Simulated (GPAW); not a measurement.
## K2S: optical spectrum from first principles

Aim: the dielectric function of K2S, and the optical constants that follow from it.

Main program and level: GPAW 26.7.0; DFT, PBE, plane-wave PAW (GPAW data sets), scalar-relativistic, RPA, optical limit.

## Step 1: The structure

Symmetry: Fm-3m, No. 225, cubic system. The conventional cell has a = 7.391 Å, b = 7.391 Å, c = 7.391 Å, α = 90.00°, β = 90.00°, γ = 90.00°. Nearest to K lie 4 S at 3.20 Å. Nearest to S lie 8 K at 3.20 Å. Farther neighbours and most contacts between anions are not listed.

As a file:

```xyz
3
Lattice="0.0000 3.6955 3.6955 3.6955 0.0000 3.6955 3.6955 3.6955 0.0000" Properties=species:S:1:pos:R:3 pbc="T T T"
K     5.5433    5.5433    5.5433
K     1.8478    1.8478    1.8478
S     0.0000    0.0000    0.0000
```

## Step 2: Bands for the response

The response needs many more empty bands than the density does.

This step: DFT, PBE, plane-wave PAW (GPAW data sets), scalar-relativistic, bands at fixed density (GPAW 26.7.0).

nscf.py reads:

```python
from ase.dft.bandgap import bandgap
from gpaw import GPAW, FermiDirac

calc = GPAW('gs.gpw').fixed_density(kpts={'size': (7, 7, 7), 'gamma': True}, nbands=64, convergence={'bands': 58},
                                    occupations=FermiDirac(0.001), txt='nscf.txt')
print('gap (eV)', bandgap(calc, output=None)[0])
print('direct gap (eV)', bandgap(calc, direct=True, output=None)[0])
print('top band over the Fermi level (eV)', min(calc.get_eigenvalues(kpt=k)[57] for k in range(len(calc.get_ibz_k_points()))) - calc.get_fermi_level())
calc.write('full.gpw', mode='all')
```

Started as:

```
OMP_NUM_THREADS=1 python nscf.py
```

Numbers of over 12 decimals in the logs are rounded to 6 here.

What it wrote:

```text
Diagonalizing LCAO Hamiltonian
Converting LCAO to pw mode
convergence criteria:
- Maximum integral of absolute [eigenst]ate change: 4e-08 eV^2 / valence electron
maximum number of iterations: 150

SCF iterations
|iter     |      energy | eigst |  dens |
|iter:   1||             | +3.80 |       |
|iter:   2||             | +2.51 |       |
|iter:   3||             | +1.36 |       |
|iter:   4||             | -0.05 |       |
|iter:   5||             | -1.06 |       |
|iter:   6||             | -2.16 |       |
|iter:   7||             | -2.96 |       |
|iter:   8||             | -3.98 |       |
|iter:   9||             | -4.71 |       |
|iter:  10||             | -5.68 |       |
|iter:  11||             | -6.38 |       |
|iter:  12||             | -6.89 |       |
|iter:  13||             | -7.31 |       |
|iter:  14||             | -7.57c|       |
SCF steps: 14
  __  _  _
 | _ |_)|_||  |
 |__||  | ||/\| - 26.7.0

Versions:
  Python: 3.12.14
  ASE:    3.29.0
  Numpy:  2.5.5
  Scipy:  1.18.1
  Libxc:  7.0.0

Input parameters:
  mode=PW(ecut=500.0),
  convergence={'bands': 58},
  gpts=array([27, 27, 27]),
  kpts=MonkhorstPack(size=(7, 7, 7), gamma=True),
  maxiter=150,
  nbands=64,
  occupations=Occupations(name='fermi-dirac', width=0.001, fixmagmom=False),
  parallel={},
  xc=XC(name='PBE')

--- standard output ---
gap (eV) 2.402769
direct gap (eV) 2.595035
top band over the Fermi level (eV) 26.309689
```

It took 85 s on 1 thread of Arm Neoverse V1, shared host; peak memory 0.22 GiB.

Read-outs, printed or worked out from the files:

| Property | Result |
| --- | --- |
| gap on the k-mesh | 2.403 eV |
| direct gap on the mesh | 2.595 eV |

## Step 3: Dielectric function, RPA

Transitions between filled and empty bands, summed over the zone, give the optical response, so mesh, band count and broadening shape it.

The induced potential is part of this response.

This step: DFT, PBE, plane-wave PAW (GPAW data sets), scalar-relativistic, RPA, optical limit (GPAW 26.7.0).

df.py reads:

```python
from gpaw.response.df import DielectricFunction

df = DielectricFunction('full.gpw', frequencies={'type': 'nonlinear', 'domega0': 0.03, 'omega2': 8},
                        ecut=50,
                        eta=0.15,
                        nbands=58,
                        txt='df.txt')
for direction in ['x', 'z']:
    df.get_dielectric_function(xc='RPA', direction=direction, filename=f'df_{direction}.csv')
```

Started as:

```
OMP_NUM_THREADS=1 python df.py
```

What it wrote:

```text
Using integrator: PointIntegrator
NonLinearFrequencyDescriptor(from 0.000 to 59.487 eV, 487 points)
Nonperiodic BCs:  [False False False]
Using integrator: PointIntegrator
NonLinearFrequencyDescriptor(from 0.000 to 59.487 eV, 487 points)
Nonperiodic BCs:  [False False False]

Calculating chi0 body with:
    Ground state adapter containing:
    Number of spins: 1
    Number of kpoints: 343
    Number of irreducible kpoints: 20
    Number of completely occupied states: 12
    Number of partially occupied states: 12

    Linear response parametrization:
    q_c: [0.0, 0.0, 0.0]
    Number of frequency points: 487
    Planewave cutoff: 50.0
    Number of bands: 58
    Number of planewaves: 65
    Broadening (eta): 0.15

Integrating chi0 body.

Symmetries of q_c:
    Direct symmetries (Uq -> q): 48
    Indirect symmetries (TUq -> q): 0
In total 48 allowed symmetries.

20 groups of equivalent kpoints. 94.169096% reduction.

Integral kind: spectral function

Calculating chi0 optical extensions with:
    Ground state adapter containing:
    Number of spins: 1
    Number of kpoints: 343
    Number of irreducible kpoints: 20
    Number of completely occupied states: 12
    Number of partially occupied states: 12

    Linear response parametrization:
    Number of frequency points: 487
    Planewave cutoff: 50.0
    Number of bands: 58
    Number of planewaves: 65
    Broadening (eta): 0.15
Integrating chi0 head and wings.

Symmetries of q_c:
    Direct symmetries (Uq -> q): 48
    Indirect symmetries (TUq -> q): 0
In total 48 allowed symmetries.

20 groups of equivalent kpoints. 94.169096% reduction.

Integral kind: spectral function wings
```

The job ended after 15 s (1 thread; peak memory 0.3 GiB).

This step gave:

| Property | Result |
| --- | --- |
| electronic dielectric constant ε∞, mean over x, y and z (by symmetry where fewer were run) | 2.827 |
| main peak of Im epsilon, first axis | 5.602 eV |
| centre of weight of the strongest loss peak in the window | 10.15 eV |

Values under the direct gap are tails of Lorentzian lines. Table of Im ε, E ∥ x or z by photon energy; read off at these points:

```
photon energy (eV)  Im ε, E ∥ x or z
              0.00                 0
              0.50           0.00916
              1.00            0.0202
              1.50            0.0367
              2.00            0.0707
              2.50             0.248
              3.00             0.987
              3.50              1.16
              4.00              1.68
              4.29              2.41
              4.50              2.02
              5.00             0.720
              5.50              2.62
              5.61              2.79
              6.00              2.38
              6.50              2.29
              7.00              1.34
              7.50              1.42
              8.00              1.55
              8.50              2.21
              8.64              2.59
              9.00              2.54
              9.50              1.38
             10.00             0.723
             10.50             0.382
             11.00             0.297
             11.50             0.558
             12.00             0.754
             12.50             0.630
             13.00             0.553
             13.50             0.558
```

The Re ε, E ∥ x or z by photon energy:

```
photon energy (eV)  Re ε, E ∥ x or z
               0.0              2.83
               0.5              2.84
               1.0              2.89
               1.5              2.98
               2.0              3.15
               2.5              3.48
               3.0              3.67
               3.5              3.75
               4.0              3.24
               4.5              1.93
               5.0              2.81
               5.5              3.15
               6.0              2.00
               6.5              1.28
               7.0              1.14
               7.5              1.58
               8.0              1.69
               8.5              1.90
               9.0             0.538
               9.5          -0.00864
              10.0             0.149
              10.5             0.456
              11.0             0.955
              11.5              1.16
              12.0             0.947
              12.5             0.981
              13.0              1.04
              13.5              1.08
```

Values under the direct gap are tails of Lorentzian lines. Table of Im ε, E ∥ x or z by photon energy; read off at these points:

```
photon energy (eV)  without local fields  with local fields
             0.000                     0                  0
             0.250               0.00653            0.00447
             0.500                0.0134            0.00916
             0.750                0.0208             0.0143
             1.000                0.0294             0.0202
             1.250                0.0397             0.0274
             1.500                0.0530             0.0367
             1.750                0.0713             0.0498
             2.000                0.0999             0.0707
             2.250                 0.155              0.113
             2.500                 0.325              0.248
             2.750                 0.524              0.396
             3.000                  1.28              0.987
             3.250                  1.09              0.811
             3.500                  1.72               1.16
             3.750                  2.79               1.81
             4.000                  2.82               1.68
             4.250                  3.90               2.37
             4.500                  2.64               2.02
             4.750                  1.24              0.910
             5.000                  1.20              0.720
             5.250                  2.72               1.41
             5.500                  4.98               2.62
             5.615                  5.20               2.80
             5.750                  4.83               2.57
             6.000                  4.24               2.38
             6.250                  3.46               2.42
             6.500                  2.71               2.29
             6.750                  1.85               1.90
             7.000                  1.58               1.34
             7.250                  1.82               1.34
             7.500                  2.18               1.42
             7.750                  2.19               1.45
             8.000                  2.49               1.55
             8.250                  3.01               1.66
             8.454                  3.55               2.01
             8.500                  3.50               2.21
             8.641                  2.76               2.59
             8.750                  2.30               2.47
             9.000                  1.54               2.54
             9.250                  1.04               1.94
             9.500                 0.835               1.38
             9.750                 0.660               1.09
            10.000                 0.521              0.723
            10.250                 0.505              0.610
            10.500                 0.381              0.382
            10.750                 0.361              0.288
            11.000                 0.521              0.297
            11.250                 0.794              0.440
            11.500                  1.08              0.558
            11.710                  1.27              0.702
            11.750                  1.24              0.723
            12.000                  1.02              0.754
            12.250                 0.991              0.638
            12.500                 0.991              0.630
            12.750                 0.855              0.586
            13.000                 0.932              0.553
            13.250                 0.747              0.581
            13.500                 0.633              0.558
            13.750                 0.520              0.582
```

Reflectivity at normal incidence, E ∥ x or z against photon energy; read off at these points:

```
photon energy (eV)  reflectivity at normal incidence, E ∥ x or z (%)
             0.000                                              6.46
             0.250                                              6.47
             0.500                                              6.52
             0.750                                              6.60
             1.000                                              6.72
             1.250                                              6.89
             1.500                                              7.10
             1.750                                              7.40
             2.000                                              7.80
             2.250                                              8.37
             2.500                                              9.18
             2.750                                              9.89
             3.000                                              10.8
             3.250                                              9.52
             3.500                                              11.4
             3.750                                              12.4
             4.000                                              11.2
             4.250                                              13.1
             4.500                                              10.5
             4.750                                              4.82
             5.000                                              7.15
             5.250                                              11.6
             5.500                                              14.5
             5.565                                              14.8
             5.750                                              13.5
             6.000                                              12.5
             6.250                                              12.9
             6.500                                              12.9
             6.750                                              11.5
             7.000                                              6.82
             7.250                                              6.37
             7.500                                              6.91
             7.750                                              7.07
             8.000                                              7.71
             8.250                                              8.39
             8.500                                              11.6
             8.750                                              14.7
             9.000                                              18.0
             9.250                                              20.5
             9.284                                              20.5
             9.500                                              17.9
             9.750                                              18.3
            10.000                                              13.2
            10.250                                              9.27
            10.500                                              4.79
            10.750                                              1.62
            11.000                                             0.579
            11.250                                              1.09
            11.500                                              1.66
            11.750                                              2.59
            11.944                                              3.23
            12.000                                              3.11
            12.250                                              2.28
            12.500                                              2.21
            12.750                                              2.04
            13.000                                              1.67
            13.250                                              1.83
            13.500                                              1.67
            13.750                                              1.79
```

Table of refractive index n and extinction k by photon energy:

```
photon energy (eV)      n        k
               0.0   1.68        0
               0.5   1.69  0.00272
               1.0   1.70  0.00595
               1.5   1.73   0.0106
               2.0   1.77   0.0199
               2.5   1.87   0.0666
               3.0   1.93    0.255
               3.5   1.96    0.296
               4.0   1.86    0.452
               4.5   1.54    0.657
               5.0   1.69    0.213
               5.5   1.90    0.688
               6.0   1.60    0.743
               6.5   1.40    0.819
               7.0   1.21    0.557
               7.5   1.36    0.523
               8.0   1.41    0.550
               8.5   1.55    0.711
               9.0   1.25     1.02
               9.5  0.828    0.833
              10.0  0.667    0.543
              10.5  0.725    0.264
              11.0  0.989    0.150
              11.5   1.11    0.252
              12.0   1.04    0.363
              12.5   1.04    0.304
              13.0   1.05    0.262
              13.5   1.07    0.261
```

From ε follow the optical constants at some laser and lamp lines:

```
wavelength (nm)     n      k  R (%)     1/α
           1550  1.69  0.005    6.6   27 µm
            800  1.73  0.011    7.2  5.7 µm
            450  1.91  0.105    9.9  341 nm
            405  1.90  0.276   10.4  117 nm
            365  1.93  0.234   10.7  124 nm
            308  1.87  0.458   11.4   53 nm
            193  1.45  0.818   13.1   19 nm
```

Below the direct gap, k and the depth come from the tails of the Lorentzian lines, not from transitions.

Rows near the edge hang on the gap, which this functional as a rule makes too small, and phonon-assisted absorption is left out.

## Step 4: Results

```
electronic dielectric constant ε∞, mean over x, y and z (by symmetry where fewer were run) (RPA) : 2.83
main peak of Im epsilon, first axis                                                              : 5.60 eV
centre of weight of the strongest loss peak in the window, first axis                            : 10.2 eV
```

In words: At this level (PBE, RPA) K2S has ε∞ = 2.83 and n = 1.69 at 1550 nm, and Im ε peaks at 5.6 eV. On the mesh the gap is 2.40 eV and the least direct gap 2.60 eV, so on this mesh the band edges lie at different points. Local fields change the static value along x from 3.50 to 2.83 (-19 %). Distinct maxima of Im ε, read by a parabola through the highest points, lie at 4.29 eV (2.4), 5.60 eV (2.8), 8.64 eV (2.6) and 8.96 eV (2.6). Excitons and phonon-assisted transitions are missing; PBE gaps are as a rule too small, which pulls the onset down and ε∞ up. The sum runs over mesh points, so small or evenly spaced maxima can still be ripples of the mesh.

[Machine, clock and banner lines and Python warnings are left out of the logs.]

[Logs are printed without paths, hosts, clocks, repeated set-up lines and the standing remarks that a program may print on its own settings, such as how far it seeks lower states.]

[Hosts, paths, dates, database ids (printed as entryN), source tags and the programs' standing remarks are cut or masked in the printed files.]
